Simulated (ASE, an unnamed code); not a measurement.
# Structural relaxation of Rb3HSe2O8 (C2) (112 atoms), part 2 of 2

Wanted: the relaxed structure of Rb3HSe2O8 (C2) (112 atoms) and its electronic structure.

unnamed code; Kohn-Sham DFT, PBE+D3(BJ), PAW (set soft_2, large core), plane waves.

The cell: 24 Rb, 8 H, 16 Se and 64 O. Only the Γ point is sampled, in a cell whose shortest periodic width is 10 Å.

So far. Step 3 (Relaxation): The relaxation changed the energy by -32.8 meV/atom, and atoms moved by 0.073 Å r.m.s., 0.18 Å at most.

## 5. Single point at the relaxed geometry

The electronic structure is read at the final geometry, in a run of its own.

Input file input.yaml:

```yaml
crystal:
  lattice:
    - [15.2956, 0.0, 0.0]
    - [0.0, 12.0784, 0.0]
    - [-2.30562, 0.0, 10.12808]
  atoms:
    - { symbol: Rb, position: [0.99998, 0.12348, 0.99964] }
    - { symbol: Rb, position: [0.50021, 0.37405, 0.99992] }
    - { symbol: Rb, position: [7.0e-05, 0.38195, 0.49969] }
    - { symbol: Rb, position: [0.50015, 0.1317, 0.5001] }
    - { symbol: Rb, position: [0.69038, 0.38181, 0.40398] }
    - { symbol: Rb, position: [0.30945, 0.38193, 0.59523] }
    - { symbol: Rb, position: [0.19148, 0.1322, 0.40477] }
    - { symbol: Rb, position: [0.80905, 0.13198, 0.59504] }
    - { symbol: Rb, position: [0.80382, 0.37021, 0.10218] }
    - { symbol: Rb, position: [0.19631, 0.37023, 0.89759] }
    - { symbol: Rb, position: [0.30354, 0.12013, 0.10194] }
    - { symbol: Rb, position: [0.69613, 0.11981, 0.89717] }
    - { symbol: H, position: [0.50168, 0.23148, 0.76521] }
    - { symbol: H, position: [0.49834, 0.23012, 0.23412] }
    - { symbol: H, position: [0.00182, 0.48076, 0.76479] }
    - { symbol: H, position: [0.99844, 0.48121, 0.23566] }
    - { symbol: Se, position: [0.61992, 0.13395, 0.21046] }
    - { symbol: Se, position: [0.38036, 0.13435, 0.78917] }
    - { symbol: Se, position: [0.11983, 0.38457, 0.21077] }
    - { symbol: Se, position: [0.8803, 0.38421, 0.78879] }
    - { symbol: Se, position: [0.8852, 0.1156, 0.28695] }
    - { symbol: Se, position: [0.11451, 0.1153, 0.71204] }
    - { symbol: Se, position: [0.38582, 0.36471, 0.28717] }
    - { symbol: Se, position: [0.6146, 0.36501, 0.7125] }
    - { symbol: O, position: [0.65672, 0.24389, 0.14541] }
    - { symbol: O, position: [0.34307, 0.24432, 0.85347] }
    - { symbol: O, position: [0.15673, 0.49466, 0.14613] }
    - { symbol: O, position: [0.8436, 0.49436, 0.8535] }
    - { symbol: O, position: [0.84094, 0.00915, 0.35114] }
    - { symbol: O, position: [0.15937, 0.00906, 0.64832] }
    - { symbol: O, position: [0.34115, 0.2582, 0.35074] }
    - { symbol: O, position: [0.65898, 0.25851, 0.6485] }
    - { symbol: O, position: [0.50292, 0.15473, 0.18326] }
    - { symbol: O, position: [0.49719, 0.1558, 0.81612] }
    - { symbol: O, position: [0.00295, 0.40576, 0.18451] }
    - { symbol: O, position: [0.99722, 0.40525, 0.81538] }
    - { symbol: O, position: [0.99643, 0.08751, 0.30694] }
    - { symbol: O, position: [0.00348, 0.08652, 0.69198] }
    - { symbol: O, position: [0.49673, 0.33581, 0.3064] }
    - { symbol: O, position: [0.5036, 0.33645, 0.69336] }
    - { symbol: O, position: [0.65446, 0.12822, 0.37214] }
    - { symbol: O, position: [0.34567, 0.12787, 0.62757] }
    - { symbol: O, position: [0.15492, 0.37809, 0.37233] }
    - { symbol: O, position: [0.84539, 0.37769, 0.62722] }
    - { symbol: O, position: [0.84421, 0.12384, 0.12522] }
    - { symbol: O, position: [0.15553, 0.12403, 0.87378] }
    - { symbol: O, position: [0.34436, 0.37415, 0.1256] }
    - { symbol: O, position: [0.65608, 0.37405, 0.87408] }
    - { symbol: O, position: [0.63264, 0.018, 0.13476] }
    - { symbol: O, position: [0.36806, 0.01857, 0.86553] }
    - { symbol: O, position: [0.13195, 0.26895, 0.13405] }
    - { symbol: O, position: [0.86798, 0.26857, 0.86531] }
    - { symbol: O, position: [0.87091, 0.23264, 0.36229] }
    - { symbol: O, position: [0.12865, 0.2323, 0.63646] }
    - { symbol: O, position: [0.37191, 0.48139, 0.36354] }
    - { symbol: O, position: [0.62858, 0.48182, 0.63649] }
    - { symbol: Rb, position: [0.00017, 0.62415, 9.0e-05] }
    - { symbol: Rb, position: [0.50022, 0.8735, 0.99977] }
    - { symbol: Rb, position: [0.00017, 0.8823, 0.49953] }
    - { symbol: Rb, position: [0.50003, 0.63192, 0.49989] }
    - { symbol: Rb, position: [0.69122, 0.88199, 0.40491] }
    - { symbol: Rb, position: [0.30933, 0.88217, 0.5956] }
    - { symbol: Rb, position: [0.19092, 0.6323, 0.40435] }
    - { symbol: Rb, position: [0.80947, 0.63147, 0.59534] }
    - { symbol: Rb, position: [0.80429, 0.87009, 0.10232] }
    - { symbol: Rb, position: [0.19633, 0.87015, 0.89766] }
    - { symbol: Rb, position: [0.30396, 0.62006, 0.10247] }
    - { symbol: Rb, position: [0.69643, 0.62011, 0.89754] }
    - { symbol: H, position: [0.50159, 0.73171, 0.76444] }
    - { symbol: H, position: [0.49896, 0.73298, 0.23591] }
    - { symbol: H, position: [0.00143, 0.98158, 0.76434] }
    - { symbol: H, position: [0.99874, 0.98374, 0.23636] }
    - { symbol: Se, position: [0.61995, 0.63507, 0.21112] }
    - { symbol: Se, position: [0.38032, 0.63456, 0.78865] }
    - { symbol: Se, position: [0.11963, 0.88531, 0.21163] }
    - { symbol: Se, position: [0.88008, 0.88442, 0.7882] }
    - { symbol: Se, position: [0.88566, 0.61505, 0.28771] }
    - { symbol: Se, position: [0.11457, 0.61525, 0.71213] }
    [... 28 atom lines left out ...]
    - { symbol: O, position: [0.13166, 0.76945, 0.13525] }
    - { symbol: O, position: [0.86804, 0.76889, 0.86518] }
    - { symbol: O, position: [0.87155, 0.73168, 0.36396] }
    - { symbol: O, position: [0.12853, 0.73227, 0.63641] }
    - { symbol: O, position: [0.37115, 0.98223, 0.36325] }
    - { symbol: O, position: [0.62894, 0.98201, 0.63649] }
kpoints:
  mp_grid: { grid: [1, 1, 1] }
hamiltonian:
  xc: pbe
  dispersion: d3bj
  pseudopotentials: { kind: paw, core: large }
scf:
  occupations: { method: fixed }
output:
  forces: true
  stress: true
  populations: intrinsic
  dos:
    method: { smearing: { sigma: 0.08 } }
    de: 0.1
    projected: { site_lists: { H: [H], O: [O], Rb: [Rb], Se: [Se] } }
  eigenvalues: true
  write_density: true
  write_potential: true
  volumetric_format: npy
```

Started as:

```console
$ dft run input.yaml --threads 4 --pin off --max-ram 8192MiB --backend cpu --events-out ev --progress --plain --runs-dir out
```

The job ended after 42 s (4 threads of Arm Neoverse V2, shared host; peak memory 2.6 GiB; 2.7 min of CPU time).

The run gave:

- free energy: -156109.1988 eV
- free energy per atom: -1393.8321 eV/atom
- SCF cycles: 14
- pressure: 1.174 GPa
- r.m.s. force component: 0.0089 eV/Å
- longest force: 0.04538 eV/Å
- Fermi energy: 3.028 eV
- gap (highest filled to lowest empty level): 3.643 eV

Intrinsic-atomic-orbital charges by element and coordination:

| element | coordination | atoms | mean charge (e) | spread | least | most |
| --- | --- | --- | --- | --- | --- | --- |
| H | all | 8 | 0.339 | 5.0e-4 | 0.338 | 0.340 |
| O | all | 64 | -0.861 | 0.0409 | -0.908 | -0.768 |
| O | 4 | 8 | -0.857 | 0.0014 | -0.859 | -0.854 |
| O | 5 | 56 | -0.861 | 0.0437 | -0.908 | -0.768 |
| Rb | all | 24 | 0.829 | 0.0017 | 0.826 | 0.831 |
| Se | all | 16 | 2.03 | 0.0043 | 2.02 | 2.03 |

States in the cell by windows of 1 eV, zero at the Fermi level; the larger projections on atomic orbitals stand beside the total:

| from (eV) | to (eV) | total | O p | Rb p | Se p | O s |
| --- | --- | --- | --- | --- | --- | --- |
| -18 | -17 | 51.8 | 1.2 | 0.1 | 10.8 | 38.6 |
| -17 | -16 | 28.2 | 0.6 | 0.0 | 5.5 | 21.5 |
| -16 | -10 | 0.0 | 0.0 | 0.0 | 0.0 | 0.0 |
| -10 | -9 | 19.3 | 6.3 | 1.6 | 0.4 | 6.0 |
| -9 | -8 | 51.0 | 5.4 | 37.8 | 0.3 | 4.5 |
| -8 | -7 | 105.7 | 3.7 | 98.4 | 0.5 | 1.9 |
| -7 | -6 | 16.0 | 8.8 | 0.8 | 2.5 | 1.7 |
| -6 | -5 | 19.5 | 11.0 | 0.7 | 4.6 | 2.7 |
| -5 | -4 | 61.7 | 35.7 | 1.6 | 14.1 | 8.8 |
| -4 | -3 | 14.8 | 10.4 | 0.2 | 1.7 | 1.8 |
| -3 | -2 | 19.0 | 17.8 | 0.2 | 0.1 | 0.0 |
| -2 | -1 | 117.3 | 110.5 | 1.4 | 1.1 | 0.2 |
| -1 | 0 | 100.0 | 97.8 | 0.5 | 0.3 | 0.0 |
| 0 | 1 | 3.6 | 3.6 | 0.0 | 0.0 | 0.0 |
| 1 | 3 | 0.0 | 0.0 | 0.0 | 0.0 | 0.0 |
| 3 | 4 | 2.0 | 0.6 | 0.0 | 0.0 | 0.3 |
| 4 | 5 | 19.2 | 9.0 | 0.1 | 0.1 | 1.0 |

The curve was stored every 0.10 eV, coarse against its broadening of 0.08 eV, so these counts are rough.

With fixed occupations the program's Fermi level is the highest filled level; weight inside the gap is the broadening of levels at its edges.

Between -24 and -18 eV lie 96 more states.

The levels nearest the highest filled one (over half full), pooled over k-points and spins:

| level less the highest filled one (eV) | occupation |
| --- | --- |
| -0.0487 | 2 |
| -0.0375 | 2 |
| -0.0335 | 2 |
| -0.0143 | 2 |
| -0.0056 | 2 |
| 0 | 2 |
| 3.64 | 0 |
| 4.20 | 0 |
| 4.29 | 0 |
| 4.31 | 0 |
| 4.47 | 0 |
| 4.48 | 0 |

Electrostatic potential energy in the bc plane at fractional x = 0.000, with atoms of Rb and H and O within 0.2 Å of it. With pseudopotentials it is smooth inside the atoms' cores, unlike the true potential.

Ten even steps from '0' (-72 eV) to '9' (10 eV), each cell a mean:
```
9850005899999999998500058999999999
9986468999999999999864689999999999
9999899999999889999998999999998899
9999999999997446999999999999974469
8999999999996335789999999999963357
6988999999999766369889999999997663
8744699999999999887446999999999998
9743599999999999997435999999999999
9976899999999999999768999999999999
9999999999988789999999999999887899
9999999999862147999999999998621479
9999999999830006899999999998300058
9999999999840016999999999998400169
9999999999975468999999999999854689
9999999999999899999999999999998999
9854699999999999998547999999999999
9733599999999999997335999999999999
7865799999999988578657999999999885
6999999999997545469999999999985454
9999999999996325899999999999963358
9999999999998668999999999999986689
9998789999999999999987899999999999
9873137999999999999731379999999999
9840004899999999998400048999999999
```
Columns run along b (12.1 Å; values clipped at the 3rd and 97th percentile), rows up along c (10.4 Å). Atoms in or near the plane, at fractional coordinates: Rb at (0.12, 0.00), Rb at (0.38, 0.50), H at (0.48, 0.76), H at (0.48, 0.24), O at (0.41, 0.18), O at (0.41, 0.82), O at (0.09, 0.31), O at (0.09, 0.69), Rb at (0.62, 0.00), Rb at (0.88, 0.50), H at (0.98, 0.76), H at (0.98, 0.24), O at (0.91, 0.19), O at (0.91, 0.82) and more.

Valence density in the bc plane at fractional x = 0.000, with atoms of Rb and H and O within 0.2 Å of it. It is the smooth field of the valence electrons, not physical close to the nuclei.

Ten even steps from '0' (0.0 e/Å³) to '9' (7.0 e/Å³), each cell a mean:
```
0012221000000000000122210000000000
0001210000000000000012100000000000
0000000000000110000000000000001100
0000000000002673000000000000026730
0000000000003884100000000000038841
0011000000001332110110000000013322
0267300000000000002673000000000000
0279400000000000002794100000000000
0123100000000000000231000000000000
0000000000000000000000000000000000
0000000000012221000000000000122210
0000000000022121000000000000221210
0000000000022221000000000000222210
0000000000011210000000000000012100
0001000000000000000110000000000000
0156300000000000001563000000000000
0289510000000000002894100000000000
0134200000000011101342000000001111
0000000000002563200000000000025632
0000000000003894100000000000038941
0000000000001341000000000000013420
0000100000000000000001000000000000
0012221000000000000122210000000000
0022122000000000000221220000000000
```
Columns run along b (12.1 Å), rows up along c (10.4 Å). Atoms in or near the plane, at fractional coordinates: Rb at (0.12, 0.00), Rb at (0.38, 0.50), H at (0.48, 0.76), H at (0.48, 0.24), O at (0.41, 0.18), O at (0.41, 0.82), O at (0.09, 0.31), O at (0.09, 0.69), Rb at (0.62, 0.00), Rb at (0.88, 0.50), H at (0.98, 0.76), H at (0.98, 0.24), O at (0.91, 0.19), O at (0.91, 0.82) and more.

Mean intrinsic-atomic-orbital charges: H +0.34, O -0.86, Rb +0.83, Se +2.03 e. The largest share in the top eV of filled states is O p (99 % of the projected weight), and in the lowest eV of empty states O p (48 % of the projected weight).

The surroundings of O40, which has 4 bonded neighbours where the commonest count for O is 5, nearest first, numbered as they follow in the input and with coordinates relative to it.

| atom | x | y | z | distance (Å) | bonds | intrinsic-atomic-orbital charge (e) |
| --- | --- | --- | --- | --- | --- | --- |
| O40 | 0.00 | 0.00 | 0.00 | 0.00 | 4 | -0.86 |
| H13 | -0.20 | -1.27 | 0.73 | 1.47 | 1 | 0.34 |
| Se24 | 1.65 | 0.34 | 0.19 | 1.70 | 4 | 2.03 |
| O34 | -0.38 | -2.18 | 1.24 | 2.54 | 5 | -0.77 |
| O48 | 1.92 | 0.45 | 1.83 | 2.69 | 5 | -0.91 |
| O32 | 2.48 | -0.94 | -0.45 | 2.69 | 5 | -0.91 |
| O56 | 2.04 | 1.76 | -0.58 | 2.75 | 5 | -0.88 |
| Rb6 | -2.74 | 0.55 | -0.99 | 2.97 | 10 | 0.83 |
| Rb4 | 0.39 | -2.47 | -1.96 | 3.18 | 10 | 0.83 |
| Rb2 | -0.76 | 0.45 | 3.10 | 3.23 | 10 | 0.83 |

The column of bonds counts only the pairs O-Rb within 3.68 Å, O-Se within 2.17 Å, O-H within 1.21 Å; other neighbours, such as metal atoms beside each other in a compound, aren't counted, and periodic images can show an atom twice.

## 6. Other settings

Changed here: hamiltonian.pseudopotentials.accuracy = "standard", hamiltonian.pseudopotentials.core removed and hamiltonian.pseudopotentials.kind = "nc".

This step: Kohn-Sham DFT, PBE+D3(BJ), norm-conserving pseudopotentials, plane waves (unnamed code).

Input file input.yaml:

```yaml
crystal:
  lattice:
    - [15.2956, 0.0, 0.0]
    - [0.0, 12.0784, 0.0]
    - [-2.30562, 0.0, 10.12808]
  atoms:
    [... the 112 atom lines of step 2 ...]
kpoints:
  mp_grid: { grid: [1, 1, 1] }
hamiltonian:
  xc: pbe
  dispersion: d3bj
  pseudopotentials: { kind: nc, accuracy: standard }
scf:
  occupations: { method: fixed }
output:
  forces: true
  stress: true
  populations: true
  dos:
    method: { smearing: { sigma: 0.08 } }
    de: 0.1
    projected: { site_lists: { H: [H], O: [O], Rb: [Rb], Se: [Se] } }
  eigenvalues: true
```

It took 4.2 min on 4 threads; peak memory 6.7 GiB; 16 min of CPU time.

The program notes that it cut back its work space to fit the memory limit.

Geometry and reference: those of the single point at the start.

Forces differ from those of the single point at the start by 60 meV/Å r.m.s., 5.2 % of their size; the pressure by -0.44 GPa and the gap by -0.032 eV. It took 6.3 times the reference's time (shared host, so rough).

## 7. Results

| Quantity | Value |
| --- | --- |
| energy change in the relaxation | -32.79 meV/atom |
| r.m.s. displacement | 0.073 Å |
| largest displacement | 0.179 Å |
| free energy per atom | -1393.8321 eV/atom |
| density | 3.858 g/cm³ |
| pressure | 1.174 GPa |
| r.m.s. force component | 0.0089 eV/Å |
| gap (highest filled to lowest empty level) | 3.643 eV |
| wall time of the 4 DFT runs | 7 min |

In words: Relaxation lowers the energy by 32.8 meV/atom and moves atoms by 0.073 Å r.m.s.; the r.m.s. force component goes from 1.1 to 0.0089 eV/Å, the pressure goes from 5.3 to 1.2 GPa, and the gap from 4.02 to 3.64 eV. By the final cutoffs no bond was broken or made. First to last step the energy falls by 3.673 eV; the largest move, 0.18 Å, is that of H15. The O-Se bonds change most in mean length: from 1.637 Å (spread 0.040) to 1.671 Å (spread 0.040). With the cutoffs above, all H atoms have 1, 88 % of O atoms have 5, all Rb atoms have 10 and all Se atoms have 4 bonded neighbours. The highest filled and lowest empty levels differ by 3.64 eV at Γ alone; the mesh holds the band edges only if they fold onto it, so the gap at this level can be narrower or closed, while semilocal functionals tend to narrow gaps against experiment.

Caveats: Forces of over 1 eV/Å at the start, largest on Se, show that the listed positions lie far from a minimum at this level.

[Logs are printed without paths, hosts, clocks, repeated set-up lines and the standing remarks that a program may print on its own settings, such as how far it seeks lower states.]

[Hosts, paths, dates, database ids (printed as entryN), source tags and the programs' standing remarks are cut or masked in the printed files.]
